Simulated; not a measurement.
# The complex V_Al-V_O in TiAl2O5 (Cmcm) at charge 0, part 2 of 2

One charge state (0) of a complex in TiAl2O5 (Cmcm), run in a cell of 96 host atoms with 1 Al and 1 O taken out.

Plane-wave PAW DFT, PBEsol; relaxation and single points of a defect supercell.

So far: The structure; Relaxing the atoms, PBEsol.

**2. Relaxing the atoms, PBEsol (continued)**

Level of this step: plane-wave PAW DFT, PBEsol; relaxation of all atoms of a defect supercell.

The steps of the relaxation:

```tsv
step	energy less that of the first step (eV)	largest force component (eV/Å)
1	0.0000	4.2153
2	-3.4231	2.0518
3	-4.8561	0.8880
4	-4.9750	0.7119
5	-5.0446	0.2937
6	-5.0605	0.0664
7	-5.0622	0.0390
8	-5.0628	0.0281
9	-5.0632	0.0180
```

The atoms that moved most (Å, from the sites as typed, ahead of the random displacement, the mean shift of all atoms taken out):

```tsv
atom	dx	dy	dz	length
Ti49	0.004	-0.221	0.197	0.296
O56	-0.004	0.277	0.059	0.283
Al53	0.003	-0.040	-0.236	0.240
O41	-0.019	0.162	-0.170	0.236
O45	0.001	0.106	0.196	0.223
O59	0.000	-0.013	-0.197	0.197
O40	-0.080	0.133	0.047	0.163
O9	0.087	0.130	0.018	0.157
```

The largest force component ends at 0.0180 eV/Å, within the tolerance of 0.02 eV/Å. The energy fell by 5.06 eV, counted from the randomly displaced start.

Neighbours of the ideal centre at the end:

```tsv
atom	distance (Å)
O46	1.973
O40	2.373
O9	2.376
Al53	2.422
O45	2.571
O59	2.802
Ti49	2.990
O56	3.103
O41	3.104
```

**3. Single point**

This run also reports how far each state near the gap is spread, and the spin density at the nuclei.

q0_M1.point/input.yaml

```yaml
crystal:
  checkpoint: "../q0_M1.relax_smeared.run"
  host: checkpoint
basis:
  ecutwfc: 420
  xc_grid: 2
hamiltonian:
  xc: pbesol
kpoints:
  mp_grid: { grid: [1, 1, 1] }
magnetization:
  spin_polarized: true
  initial_magnetization: 1
  spin_locking: { lock_magnetization: hard }
scf:
  occupations: { method: fermi_dirac, width: 0.01 }
  max_iter: 60
output:
  forces: true
  eigenvalues: true
  charged_corrections:
    epsilon: [4.04, 4.01, 4.42]
    static_epsilon: [10.47, 9.5, 23.16]
    defect_position: [0.483968, 0.451903, 0.586257]
  eigenstates: { localisation: true }
  populations: true
  efg: {}
checkpoint:
  read: "../q0_M1.relax_smeared.run"
  write: "../q0_M1.point.run"
  compress: false
  write_wavefunctions: false
  write_every: 100000
```

On the command line:

```bash
dft run input.yaml --threads 4 --pin off --max-ram 6594MiB --backend cpu --events-out ev --progress --plain --runs-dir out
```

Numbers of over 12 decimals in the logs are rounded to 6 here.

What it wrote:

```text
[...]
crystal.checkpoint: the structure is that of <dir>, a `relax` run, at its step 9: its result, under pbesol at a charge of 0 e; 94 atoms read, 0 with a starting moment; crystal.structure_sha256 for this input is
[...]
Crystal: 94 atoms, lattice volume = 975.729 Å³
Basis set: ecut = 420 eV, 19047 PW (Γ), exchange–correlation on 150×144×144 points (8 copies of the dense FFT grid, shifted against one another)
Bands: 378, of which v1, the nominal top of the filled ones, is band 284 counted from 1 (283 counted from 0)
Symmetry: 1 space group operations
[...]
k-points: 1
[...]
Stability of the state it starts from, as read at its close in the collinear treatment: not read negative (Ritz values of 1 − χ₀K, real part plus size of imaginary part, from 0.92 to 1.1, by its mixing steps under no symmetry); [...]
Starting moments: Σ|m| = 1 μB on 94 of 94 sites; this step starts from the density that it was given
[...]
SCF iter   1: F=—  HF=-74974.800460 eV  |F-HF|=—  |Δ(HF+E_count)|=         —  Δρ=4.99e-7 (↑2.48e-7 ↓4.99e-7)  dr2=4.12e-9  dr2_m=6.09e-10  M=1.000 μB ∫|m|=1.145 μB  β_m=0.30  ethr=2.29e-12  ⟨swp⟩=4.0  Hψ=1833  notcnv=0
[...]
SCF iter   3: F=-74974.800460 eV  HF=-74974.800460 eV  |F-HF|=1.44e-9  |Δ(HF+E_count)|=  3.35e-10  Δρ=5.45e-7 (↑1.50e-7 ↓5.45e-7)  dr2=4.32e-9  dr2_m=7.15e-10  M=1.000 μB ∫|m|=1.145 μB  ethr=1.00e-12  ⟨swp⟩=2.0  Hψ=1119  notcnv=0
SCF 1 converged in 3 iterations: F = -74974.800460 eV  dr2 = 4.32e-9
[...]
SCF converged after 3 iterations
[...]
Magnetization: 1.0000 μB (284.0000 up, 283.0000 down)
Absolute magnetization: 1.1485 μB (∫|ρ↑−ρ↓|, with the PAW one-centre terms)
[...]
Per-site moments (μB) at R_I (Å): [(-0.000319103, 0.757538), (-0.00774826, 0.764169), (5.516967279077349e-5, 0.754359), [... 91 left out ...]
Free energy (F): -74974.800460 eV
[...]
Internal energy: -74974.799314 eV  (E = F + TS)
E sigma→0 (E₀):  -74974.799887 eV
Entropy (-TS):   -0.001146 eV (-0.012 meV/atom)
Fermi energy:    6.697415 (↑ 7.881167, ↓ 6.697408) eV
[...]
--- Forces (eV/Å), atoms counted from 1 ---
  atom   1  Ti     0.00279830    -0.00339930    -0.00658962
  atom   2  Ti     0.00858438     0.01032747     0.01797934
  [... 6 atoms left out ...]
  atom   9  O      0.00595879    -0.00120593    -0.00903067
  [... 30 atoms left out ...]
  atom  40  O     -0.00756243     0.00507234     0.00694692
  atom  41  O     -0.01029797     0.00324505    -0.01166476
  [... 3 atoms left out ...]
  atom  45  O     -0.00277592    -0.00318311    -0.00159388
  atom  46  O      0.00269997    -0.00895930     0.00198084
  [... 2 atoms left out ...]
  atom  49  Ti    -0.00395276     0.01228107    -0.00280397
  [... 3 atoms left out ...]
  atom  53  Al     0.00107194     0.00620198    -0.00459600
  [... 2 atoms left out ...]
  atom  56  O      0.00113247     0.00166555    -0.00170155
  atom  57  O      0.00017633     0.00064531     0.00163972
  [... 1 atom left out ...]
  atom  59  O     -0.00035440    -0.00075658    -0.00423601
  [... 35 atoms left out ...]
  max |Σ_I F_I| component: 1.96e-5 eV/Å
--- PAW observables at the nuclei: V_zz in 10²¹ V/m², potentials from the cell's mean, atoms counted from 1 ---
  [... 16 lines on atoms farther from the defect left out ...]
  atom   9  O  V_zz =    +4.993335   η = 0.2071   by run symmetry: allowed
            electrostatic potential = -623.263383 V   contact ρ = 2143.593800 e/Å³   contact ρ_s (e/Å³): all electrons +0.214543, valence +0.577985
  [... 60 lines on atoms farther from the defect left out ...]
  atom  40  O  V_zz =    +2.948329   η = 0.4677   by run symmetry: allowed
[...]
atom  41  O  V_zz =    +4.186606   η = 0.7833   by run symmetry: allowed
[...]
atom  45  O  V_zz =    +2.061801   η = 0.8924   by run symmetry: allowed
[...]
atom  46  O  V_zz =    +2.223622   η = 0.7321   by run symmetry: allowed
[...]
atom  49  Ti V_zz =    +8.929341   η = 0.3418   by run symmetry: allowed
[...]
atom  53  Al V_zz =    +3.694401   η = 0.0938   by run symmetry: allowed
[...]
atom  56  O  V_zz =    +1.144271   η = 0.4753   by run symmetry: allowed
[...]
atom  57  O  V_zz =    +2.221737   η = 0.4082   by run symmetry: allowed
[...]
atom  59  O  V_zz =    -2.147762   η = 0.1799   by run symmetry: allowed
[...]
--- Band table (eV) ---
[...]
--- Löwdin populations: 94 sites ---
  site symbol       q [e]    m [muB]
     0     Ti     10.5738    -0.0012
     1     Ti     10.5713    -0.0163
  [... 6 atoms left out ...]
     8      O      6.6709     0.2554
  [... 30 atoms left out ...]
    39      O      6.6961     0.1593
    40      O      6.6527     0.3189
  [... 3 atoms left out ...]
    44      O      6.5896     0.0440
    45      O      6.5952     0.0009
  [... 2 atoms left out ...]
    48     Ti     10.5984    -0.0001
  [... 3 atoms left out ...]
    52     Al      1.7539     0.0000
  [... 2 atoms left out ...]
    55      O      6.7519     0.0001
    56      O      6.8016    -0.0000
  [... 1 atom left out ...]
    58      O      6.5801     0.0002
  [... 35 atoms left out ...]
  spilling = 0.006196 (of n_electrons = 567.000000)
```

The job ended after 25 s (4 threads of Arm Neoverse V2, shared host; peak memory 2.1 GiB; 97 s of CPU time).

The column dr2 measures how far the density is from self-consistency, as an energy; F and HF (Harris–Foulkes) agree once it is small.

States next to the filling edge at the first k-point, on the run's own zero (eigenstates.tsv). The participation number counts the atoms that a state is spread over, of 94; bands count from 0.

```tsv
spin	band	energy (eV)	occupation	participation	largest share on	share
down	277	6.239	1.00	29.3	O12	0.09
down	278	6.281	1.00	37.5	O13	0.05
down	279	6.362	1.00	29.3	O38	0.09
down	280	6.602	1.00	23.7	O45	0.10
down	281	6.605	1.00	10.6	O40	0.26
down	282	6.652	0.99	11.7	O9	0.20
down	283	6.743	0.01	6.8	O41	0.28
down	284	9.178	0.00	2.1	Ti49	0.68
down	285	9.614	0.00	7.4	Ti79	0.28
down	286	9.789	0.00	2.8	Ti79	0.59
down	287	9.827	0.00	9.8	Ti48	0.22
up	278	6.252	1.00	33.0	O43	0.07
up	279	6.270	1.00	38.7	O41	0.06
up	280	6.339	1.00	28.6	O38	0.10
up	281	6.431	1.00	22.1	O9	0.14
up	282	6.467	1.00	11.1	O40	0.26
up	283	6.585	1.00	36.5	O12	0.07
up	284	9.177	0.00	2.1	Ti49	0.68
up	285	9.613	0.00	7.4	Ti79	0.27
up	286	9.789	0.00	2.8	Ti79	0.59
up	287	9.826	0.00	9.8	Ti48	0.22
up	288	9.864	0.00	6.7	Ti48	0.31
```

Under PBEsol at the zone centre alone, the highest filled state is spin down, spread over 12 of 94 atoms, and the lowest empty one, 0.09 eV above it, is spin down, spread over 7 of 94 atoms.

Valence electrons by atom (Löwdin), nearest atoms first, with the excess over far atoms of the same element, which can also hold differences between inequivalent host sites (the log counts sites from 0):

```tsv
atom	distance from the centre (Å)	electrons	excess
O46	1.97	6.595	-0.128
O40	2.37	6.696	-0.028
O9	2.38	6.671	-0.053
Al53	2.42	1.754	-0.024
O45	2.57	6.590	-0.134
O59	2.80	6.580	-0.143
Ti49	2.99	10.598	0.021
O56	3.10	6.752	0.028
```

The largest moments in the atoms' spheres: O41 0.25, O9 0.20, O40 0.13, O10 0.04, O45 0.04, O14 0.03 μB.

Isotropic hyperfine couplings from the contact spin densities (Fermi contact term with core polarisation, no dipolar part), the largest:

```tsv
atom	isotope	distance from the centre (Å)	contact spin density (e/Å³)	A (MHz)
O9	17O	2.38	0.215	-19.3
Al6	27Al	3.66	-0.0972	-16.8
O40	17O	2.37	0.171	-15.4
Al37	27Al	3.66	-0.0812	-14.0
O41	17O	3.10	0.127	-11.4
Al5	27Al	3.74	-0.0487	-8.4
O45	17O	2.57	0.0558	-5.0
Al67	27Al	3.73	-0.0279	-4.8
O14	17O	4.34	0.0285	-2.6
O76	17O	4.35	0.0187	-1.7
```

From the caveats of place-levels on the PBEsol run of this state at the zone centre alone, each cut to its opening words:

- charge 0 (1 μB): its only k-point is the zone centre, where a defect's energies can be off by tenths of an eV or more
- charge 0 (1 μB): the far atoms show a dipole or second moment of the defect's charge, for which the correction takes or leaves out 0.963 eV: further moments aren't read, and [...]
- charge 0 (1 μB): flagged: stability check not made

**4. Summary of results**

```
charge                                                                 : 0
total moment                                                           : 1.00 μB, locked in the input
energy gained in the first finished relaxation of this state as set up : 5.06 eV, from the randomly displaced start
largest displacement from the ideal sites                              : 0.30 Å
atoms nearest to the centre                                            : O 1.97, O 2.37, O 2.38, Al 2.42, O 2.57, O 2.80 Å
highest filled state at the first k-point                              : spin down, spread over 12 of 94 atoms
lowest empty state at the first k-point                                : 0.09 eV above it, spin down, spread over 7 of 94 atoms
largest moment in an atom's sphere                                     : 0.25 μB on O41
largest contact hyperfine coupling                                     : -19.3 MHz (17O, O9)
```

What this shows: At charge 0 the cell relaxes by 5.06 eV from its start (a figure that depends in part on that start) in its first finished relaxation; after the last one (PBEsol) atoms stand up to 0.30 Å from the ideal sites; at the first k-point the highest filled state is spread over 12 of 94 atoms and the lowest empty one lies 0.09 eV above it. place-levels (PBEsol) holds charge 0 at 1 μB, and puts (+1/0) at 0.01 eV and (0/−1) at 0.29 eV above the valence top, with a gap of 3.02 eV. The energy fell by 5.063 eV from the randomly displaced start; against the sites as typed, Ti49 ends farthest off, by 0.30 Å, once the mean shift is taken out. Fixed occupations did not converge here, and a width of 0.01 eV did. What this leaves open: sampling at the zone centre alone can move energies of charged and open-shell states by tenths of an eV or more in cells of this size; PBEsol makes the gap too small and tends to spread out bound carriers.

[Logs are printed without paths, hosts, clocks, repeated set-up lines and the standing remarks that a program may print on its own settings, such as how far it seeks lower states.]

[Hosts, paths, dates, database ids (printed as entryN), source tags and the programs' standing remarks are cut or masked in the printed files.]

[A defect's name tells the site on which it was built; relaxed atoms can leave that site.]

[For some hosts the program warned that the k-mesh of the response run may be too coarse for force constants and the static dielectric constant; such warnings are not shown here.]
